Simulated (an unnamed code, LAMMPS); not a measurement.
**Amorphous Al2O3 (175 atoms): from LDA to hybrid functionals**

Wanted: a ladder of functionals for amorphous Al2O3 (175 atoms) at one geometry.

Program: the unnamed code. Level of theory: Kohn-Sham DFT, PBE, PAW (set soft_2), plane waves. Results are calculated unless marked as measured.

**What experiment says.** The density of powdered alumina glass made by anodizing aluminium was measured with a helium pycnometer at room temperature (“Structure of alumina glass”, 2022, PMC8752723): density 3.05 g/cm³; number of O about Al 4.73 (by 27Al MAS NMR).

## Step 1: The starting structure

The cell holds 175 atoms: 70 Al and 105 O. Its edges and angles: a = 12.179 Å, b = 12.179 Å, c = 12.179 Å, α = 90.0°, β = 90.0°, γ = 90.0°. 175 atoms (70 Al, 105 O) placed at random at 3 g/cm³, melted at 5000 K for 10 ps at fixed volume with the Morse and Coulomb pair potential with partial charges (Pedone, Malavasi, Menziani, Cormack and Segre, J. Phys. Chem. B 110, 11780 (2006)). Quenched from 5000 K to 300 K at 50 K/ps and fixed volume, held 10 ps at zero pressure.

Limits known from the start: The quench rate of 50 K/ps is many orders above laboratory rates, so the cell is likely richer in defects and strain than a real sample. The network of bonds at the start is that of the classical potential that made the cell, and needn't be the one that DFT or experiment would give. Sampling is at Γ alone, for a cell whose shortest periodic width is 12 Å.

## Step 2: How the cell was made

A classical potential supplies the starting structure, since it reaches far longer times than DFT.

This step: classical MD, Morse and Coulomb pair potential with partial charges (Pedone, Malavasi, Menziani, Cormack and Segre, J. Phys. Chem. B 110, 11780 (2006)) (LAMMPS 22 Jul 2025 - Update 4).

in.lmp

```
# melt-quench of Al70O105
units metal
atom_style charge
boundary p p p
region box block 0 12.5485 0 12.5485 0 12.5485
create_box 2 box
mass 1 26.9815   # Al
mass 2 15.9990   # O
create_atoms 1 random 70 47849 NULL overlap 1.5 maxtry 2000
create_atoms 2 random 105 47856 NULL overlap 1.5 maxtry 2000
pair_style hybrid/overlay pedone 5.5 coul/long 8.0
pair_coeff * * coul/long
pair_coeff 1 2 pedone 0.361581 1.900442 2.164818 0.9   # Al-O
pair_coeff 2 2 pedone 0.042395 1.379316 3.618701 22   # O-O
set type 1 charge 1.8
set type 2 charge -1.2
kspace_style pppm 1.0e-4
neigh_modify delay 0 every 1 check yes
thermo_style custom step time temp pe press density
thermo_modify norm yes
timestep 0.002
thermo 100
min_style cg
minimize 1e-4 1e-4 200 2000
reset_timestep 0
velocity all create 5000 47850 mom yes dist gaussian
fix lim all nve/limit 0.05
fix lan all langevin 5000 5000 0.2 47851 zero yes
thermo 500
run 1000 post no
unfix lim
unfix lan
thermo 833
fix md all nvt temp 5000 5000 0.2
run 5000 post no
unfix md
thermo 4700
fix md all nvt temp 5000 300 0.2
run 47000 post no
unfix md
thermo 1666
fix md all npt temp 300 300 0.2 iso 0 0 2
run 5000 post no
unfix md
write_dump all custom glass.dump id type xs ys zs modify sort id
```

Launch:

```console
> lmp -in in.lmp -log none -nocite
```

Numbers of over 12 decimals in the logs are rounded to 6 here.

The program printed:

```text
LAMMPS (22 Jul 2025 - Update 4)
Created orthogonal box = (0 0 0) to (12.5485 12.5485 12.5485)
Created 70 atoms
Created 105 atoms
PPPM initialization ...
  G vector (1/distance) = 0.38985953
  grid = 15 15 15
  estimated relative force accuracy = 3.8273685e-05
   Step          Time           Temp          PotEng         Press         Density
         0   0              0             -1.1496497      796752.81      2.9989656
        72   0.144          0             -13.430857     -79365.387      2.9989656
Minimization stats:
  Stopping criterion = energy tolerance
  Energy initial, next-to-last, final =
     -1.14964969816442   -13.429650629478  -13.4308572399557
  Force two-norm initial, final = 415.37182 3.094519
  Iterations, force evaluations = 72 83
   Step          Time           Temp          PotEng         Press         Density
[... 7 lines left out ...]
      2499   4.998          5428.4645     -12.782996      45175.261      2.9989656
      3332   6.664          5029.3871     -12.780019      42597.049      2.9989656
      4165   8.33           5418.501      -12.70929       36237.63       2.9989656
      4998   9.996          5110.1529     -12.784185      28997.015      2.9989656
      5831   11.662         4557.9334     -12.797711      42284.77       2.9989656
[... 1 line left out ...]
   Step          Time           Temp          PotEng         Press         Density
[... 12 lines left out ...]
   Step          Time           Temp          PotEng         Press         Density
[... 1 line left out ...]
     53312   106.624        310.78822     -13.567841      333.61936      3.3088932
     54978   109.956        315.97977     -13.57028      -624.91933      3.2897487
     56644   113.288        344.22964     -13.56509       500.38972      3.2707643
     58000   116            292.30546     -13.566576      1100.6716      3.2802845
```

## Step 3: Plane-wave single point

The first run fixes the reference, at a cutoff of 420 eV.

input.yaml

```yaml
crystal:
  lattice:
    - [12.179, 0.0, 0.0]
    - [0.0, 12.179, 0.0]
    - [0.0, 0.0, 12.179]
  atoms:
    - { symbol: Al, position: [0.15321, 0.63566, 0.50173] }
    - { symbol: Al, position: [0.26133, 0.97702, 0.84747] }
    - { symbol: Al, position: [0.2915, 0.37944, 0.92806] }
    - { symbol: Al, position: [0.34871, 0.94832, 0.63761] }
    - { symbol: Al, position: [0.98605, 0.33584, 0.96129] }
    - { symbol: Al, position: [0.83272, 0.15589, 0.30705] }
    - { symbol: Al, position: [0.63763, 0.58963, 0.7308] }
    - { symbol: Al, position: [0.05599, 0.17138, 0.36774] }
    - { symbol: Al, position: [0.91856, 0.91728, 0.3818] }
    - { symbol: Al, position: [0.75806, 0.25722, 0.93078] }
    - { symbol: Al, position: [0.92185, 0.24019, 0.74195] }
    - { symbol: Al, position: [0.11882, 0.88574, 0.53901] }
    - { symbol: Al, position: [0.11382, 0.27628, 0.57884] }
    - { symbol: Al, position: [0.06746, 0.72525, 0.90895] }
    - { symbol: Al, position: [0.25674, 0.22421, 0.26835] }
    - { symbol: Al, position: [0.90682, 0.11827, 0.543] }
    - { symbol: Al, position: [0.48607, 0.38276, 0.78916] }
    - { symbol: Al, position: [0.03654, 0.63134, 0.13069] }
    - { symbol: Al, position: [0.95059, 0.17991, 0.10796] }
    - { symbol: Al, position: [0.83272, 0.68822, 0.00795] }
    - { symbol: Al, position: [0.33657, 0.17314, 0.68004] }
    - { symbol: Al, position: [0.78103, 0.40069, 0.30836] }
    - { symbol: Al, position: [0.25523, 0.02279, 0.40515] }
    - { symbol: Al, position: [0.4283, 0.69331, 0.21616] }
    - { symbol: Al, position: [0.58382, 0.5017, 0.18322] }
    - { symbol: Al, position: [0.66833, 0.47631, 0.96131] }
    - { symbol: Al, position: [0.01412, 0.02879, 0.73003] }
    - { symbol: Al, position: [0.97274, 0.67924, 0.70272] }
    - { symbol: Al, position: [0.51755, 0.5626, 0.418] }
    - { symbol: Al, position: [0.77132, 0.77233, 0.67066] }
    - { symbol: Al, position: [0.65776, 0.2746, 0.15079] }
    - { symbol: Al, position: [0.49776, 0.601, 0.9398] }
    [... 137 atom lines left out ...]
    - { symbol: O, position: [0.01638, 0.65547, 0.57258] }
    - { symbol: O, position: [0.58189, 0.53173, 0.84909] }
    - { symbol: O, position: [0.46592, 0.43183, 0.43926] }
    - { symbol: O, position: [0.803, 0.39073, 0.84496] }
    - { symbol: O, position: [0.39552, 0.02537, 0.36642] }
    - { symbol: O, position: [0.6998, 0.38548, 0.42947] }
kpoints:
  mp_grid: { grid: [1, 1, 1] }
hamiltonian:
  xc: pbe
scf:
  occupations: { method: fixed }
output:
  forces: true
  stress: true
  populations: true
  dos:
    method: { smearing: { sigma: 0.08 } }
    de: 0.1
    projected: { site_lists: { Al: [Al], O: [O] } }
  eigenvalues: true
  write_density: true
  write_potential: true
  volumetric_format: npy
```

Launch:

```console
> dft run input.yaml --threads 4 --pin off --max-ram 8192MiB --backend cpu --events-out ev --progress --plain --runs-dir out
```

The program printed:

```text
Engine: dft, aarch64-unknown-linux-gnu
Pseudopotentials: kind: paw
Pseudopotential: Al, paw, valence charge 3, recommended cutoff 420 eV (normal), Al.paw
Pseudopotential: O, paw, valence charge 6, recommended cutoff 420 eV (normal), O.paw
[... 5 lines on functional and potentials left out ...]
Crystal: 175 atoms, lattice volume = 1806.487 Å³
Basis set: ecut = 420 eV, 35513 PW (Γ), exchange–correlation on 180×180×180 points (8 copies of the dense FFT grid, shifted against one another)
Bands: 595, of which v1, the nominal top of the filled ones, is band 420 counted from 1 (419 counted from 0)
Symmetry: 1 space group operations
Space group: P1 (ITA 1), of the structure as read, at distance tolerance 1.2e-4 Å
k-points: 1
[... 5 lines on functional and potentials left out ...]
Initial density: superposition of atomic densities (neutral atoms: chi_scale 0, normalization atom), corrected by the library's trained network
Initial wavefunctions: pseudopotential atomic-orbital guess
Functional: x = pbe(κ = 0.804, μ = 0.219515), c = pbe(β = 0.066725)
SCF iter   1: F=—  HF=-97427.414631 eV  |F-HF|=—  |Δ(HF+E_count)|=         —  Δρ=2.64e-3  dr2=1.91e-1  ethr=1.77e-3  ⟨swp⟩=5.0  Hψ=2160  notcnv=0  defer=171
preconditioner: auto → Resta (q_TF=auto, 2.401 Å⁻¹)  ε∞=3.5  [insulator: Δε(μ)=3.777 eV  Ē_g=16.153 eV  n_scr=436 (ndim 8)  ℏωp=25.3 eV  f_vac=0.029  ε∞_Penn≈3.5]
SCF iter   2: F=—  HF=-97427.383530 eV  |F-HF|=—  |Δ(HF+E_count)|=   3.11e-2  Δρ=1.38e-3  dr2=4.58e-2  ethr=2.27e-5  ⟨swp⟩=2.0  Hψ=874  notcnv=0  defer=173
SCF iter   3: F=—  HF=-97427.384063 eV  |F-HF|=—  |Δ(HF+E_count)|=   5.32e-4  Δρ=5.91e-4  dr2=1.05e-2  ethr=5.45e-6  ⟨swp⟩=2.0  Hψ=703  notcnv=0  defer=173
SCF iter   4: F=—  HF=-97427.383105 eV  |F-HF|=—  |Δ(HF+E_count)|=   9.58e-4  Δρ=1.94e-4  dr2=6.40e-4  ethr=1.25e-6  ⟨swp⟩=2.0  Hψ=761  notcnv=0  defer=173
SCF iter   5: F=—  HF=-97427.383174 eV  |F-HF|=—  |Δ(HF+E_count)|=   6.93e-5  Δρ=1.20e-4  dr2=2.02e-4  ethr=7.62e-8  ⟨swp⟩=2.0  Hψ=786  notcnv=0  defer=171
SCF iter   6: F=—  HF=-97427.383165 eV  |F-HF|=—  |Δ(HF+E_count)|=   9.31e-6  Δρ=2.45e-5  dr2=1.06e-5  ethr=2.40e-8  ⟨swp⟩=2.0  Hψ=772  notcnv=0  defer=171
SCF iter   7: F=—  HF=-97427.386759 eV  |F-HF|=—  |Δ(HF+E_count)|=   3.59e-3  Δρ=1.15e-5  dr2=1.97e-6  ethr=1.26e-9  ⟨swp⟩=2.0  Hψ=1015  notcnv=0  defer=170
SCF iter   8: F=—  HF=-97427.386760 eV  |F-HF|=—  |Δ(HF+E_count)|=   1.33e-6  Δρ=5.50e-6  dr2=4.63e-7  ethr=2.34e-10  ⟨swp⟩=2.0  Hψ=845  notcnv=0  defer=170
SCF iter   9: F=-97427.386760 eV  HF=-97427.386760 eV  |F-HF|=8.37e-9  |Δ(HF+E_count)|=   1.16e-7  Δρ=1.70e-6  dr2=4.45e-8  ethr=1.19e-11  ⟨swp⟩=22.0  Hψ=5694  notcnv=0
SCF 1 converged in 9 iterations: F = -97427.386760 eV  dr2 = 4.45e-8
  greatest PAW one-centre occupation: 0.868 electrons in one spin orbital (limit 2), on the O atom at site 165 (counted from 0), in its partial waves of l = 0
SCF converged after 9 iterations
Free energy (F): -97427.386760 eV
Harris-Foulkes:  -97427.386760 eV  (|F-HF|=8.37e-9)
Internal energy: -97427.386760 eV  (E = F + TS)
E sigma→0 (E₀):  -97427.386760 eV
Fermi energy:    6.093945 eV
--- Per-component energies (eV) ---
  E_band       = -906.357784
  E_kinetic    = 20695.881935
  E_local      = -43563.364824  (includes V_loc(G=0)·N_el)
  E_nonlocal   = 5763.348903
  E_hartree    = 16237.295137
  E_xc         = -10705.527913
  E_vxc        = -12143.915895  (∫ρ·V_xc dr)
  E_paw        = -49429.924957  (= ΣΔE_a)
  E_vpaw       = -4133.150476  (= ΣTr[D̂ρ^β])
  E_aug_tail   = 0.267210  (compensation charges beyond the density's cutoff)
  E_ewald      = -36425.362251
  E_smearing   = -0.000000  (= −TS)
  E_closure    = -0.000000  (closes the sum)
  Σ components = -97427.386760   (vs F -97427.386760, Δ=0.00e0)
--- Forces (eV/Å), atoms counted from 1 ---
  atom   1  Al    -0.20052901    -0.77472328     1.41429798
  atom   2  Al    -0.88885351    -0.79934724     0.65365278
  atom   3  Al     1.38038636     1.84745503    -1.88290435
  atom   4  Al     0.59593067    -0.12119377     0.35376333
  atom   5  Al     0.79716420     0.79566159    -0.07723852
  atom   6  Al    -0.24496322     0.32893724     0.16579284
  atom   7  Al    -1.76350693     1.31828099    -1.90942821
  atom   8  Al    -0.50582629    -0.84276645    -0.42432156
  atom   9  Al     1.58456410     0.78139773    -0.81055530
  atom  10  Al    -0.53727166     0.82409463    -0.81298837
  atom  11  Al     0.49395774    -0.50755668     1.14945803
  atom  12  Al    -1.01611333    -0.56978786    -1.51990943
  atom  13  Al     0.85508684     0.50085006    -1.75773970
  atom  14  Al     0.58770511     1.00962951    -0.95704464
[...]
atom 174  O      0.75060562     0.11737427    -0.61520819
  atom 175  O     -0.33940171    -0.77592601    -1.21922988
  max |Σ_I F_I| component: 1.51e-4 eV/Å
--- Stress (GPa, compression-positive) ---
       15.378016      -0.041476      -0.129190
       -0.041481      14.424701       0.876013
       -0.129186       0.876011      15.613306
  P = ⅓ Tr σ = 15.1387 GPa (151.387 kbar)
--- Band table (eV) ---
  k-point 0: bands = ["-14.0979", "-13.9432", "-13.8395", "-13.7309", [... 579 levels ...], "17.4108", "17.4337", "17.4900", "17.5281", "17.5536", "17.6007", "17.6023", "17.6262", "17.6613", "17.6693", "17.6836", "17.7208"]
--- Löwdin populations: 175 sites ---
  site symbol       q [e]
     0     Al      1.6517
     1     Al      1.6340
     2     Al      1.6292
[...]
174      O      6.8591
  spilling = 0.008511 (of n_electrons = 840.000000)
```

The job ended after 49 s (4 threads of Arm Neoverse V2, shared host; peak memory 2.9 GiB; 3.2 min of CPU time).

Read from the output:

```yaml
free_energy: -97427.3868 eV
free_energy_per_atom: -556.7279 eV/atom
scf_cycles: 9
pressure: 15.14 GPa
r_m_s_force_component: 1.063 eV/Å
longest_force: 5.428 eV/Å
fermi_energy: 6.094 eV
spacing_of_highest_filled_and_lowest_empty_level: 3.676 eV
spilling_of_the_projection: 0.008511
```

The r.m.s. force component of 1.1 eV/Å and the pressure of 15 GPa set the scale for the differences below.

(Continued in part 2 of 3.)

[Logs are printed without paths, hosts, clocks, repeated set-up lines and the standing remarks that a program may print on its own settings, such as how far it seeks lower states.]

[Hosts, paths, dates, database ids (printed as entryN), source tags and the programs' standing remarks are cut or masked in the printed files.]
